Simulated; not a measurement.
## WC (Qusongite, P-6m2): free strain along c against strain, fitted and tested on a withheld row

System: WC (Qusongite, P-6m2), 1 C and 1 W in the cell. From the study “WC (Qusongite, P-6m2) under biaxial strain in the (0001) plane, that of a and b”.

Method: DFT PBEsol, scalar-relativistic, plane waves, PAW; PAW set soft_1. Settings shared by all rows: cutoff 420 eV. Spin-orbit coupling is left out, which can matter for the heavy elements here. The PAW files were made for PBE; the program adapts parts of them to the functional of the run, but their partial waves stay those of PBE, an approximation that was not tested in this session. Only the zone centre was solved, so an instability at another wavevector cannot show here.

Stress is positive in compression; energies are extrapolated to zero smearing, and E0 is that at rest; the edges not held and the atoms are relaxed in each cell; all runs use 18×18×16 k points and Methfessel-Paxton smearing of 0.2 eV.

The table, with one value held back:

```tsv
strain (%)	free strain along c (%)
-4	1.660
-3	?
-2	0.786
-1	0.385
0	0.000
1	-0.376
2	-0.743
3	-1.084
4	-1.399
```

**Question.** What free strain along c should the row at strain = -3 % hold? Fit a suitable law to the other rows.

**Law.** A free edge answers a strain in proportion at first, so a cubic holds the ratio and its change. In symbols, y = c0 + c1 x + c2 x² + c3 x³, both in %, with free strain along c in %.

**Fit.** Least squares on 8 rows gives c0 = -0.006298, c1 = -0.38271, c2 = 0.0083794 and c3 = 6.3796e-6.

```tsv
strain (%)	computed	fit	computed − fit
-4	1.660	1.6582	0.0018
-2	0.786	0.7926	-0.0066
-1	0.385	0.3848	0.0002
0	0.000	-0.0063	0.0063
1	-0.376	-0.3806	0.0046
2	-0.743	-0.7381	-0.0049
3	-1.084	-1.0788	-0.0052
4	-1.399	-1.4027	0.0037
```

At zero strain the ratio is −c1 = 0.383, the biaxial relaxation ratio of this plane.

**Prediction.** At strain = -3 % the law predicts 1.2171 %. The computed value is 1.208 %, 0.0091 below the prediction (0.7 % of it). The row lies between fitted rows, so this is an interpolation. The miss is 2 times the rms residual of the fit, 0.0046.

Measured cost of this study's runs, whether or not they are used above (PBEsol, WC, 2 atoms, cutoff 420 eV), all on 4 threads of Intel Xeon at 2.50GHz (Skylake/Cascade Lake), shared host:

| run | k-mesh | runs | wall time |
| --- | --- | --- | --- |
| cell relaxation | 18×18×14 | 1 | 38 s |
| cell relaxation | 18×18×16 | 9 | 27 to 43 s each |
| DFPT phonons | 18×18×16 | 9 | 67 to 76 s each |

[Logs are printed without paths, hosts, clocks, repeated set-up lines and the standing remarks that a program may print on its own settings, such as how far it seeks lower states.]

[Hosts, paths, dates, database ids (printed as entryN), source tags and the programs' standing remarks are cut or masked in the printed files.]
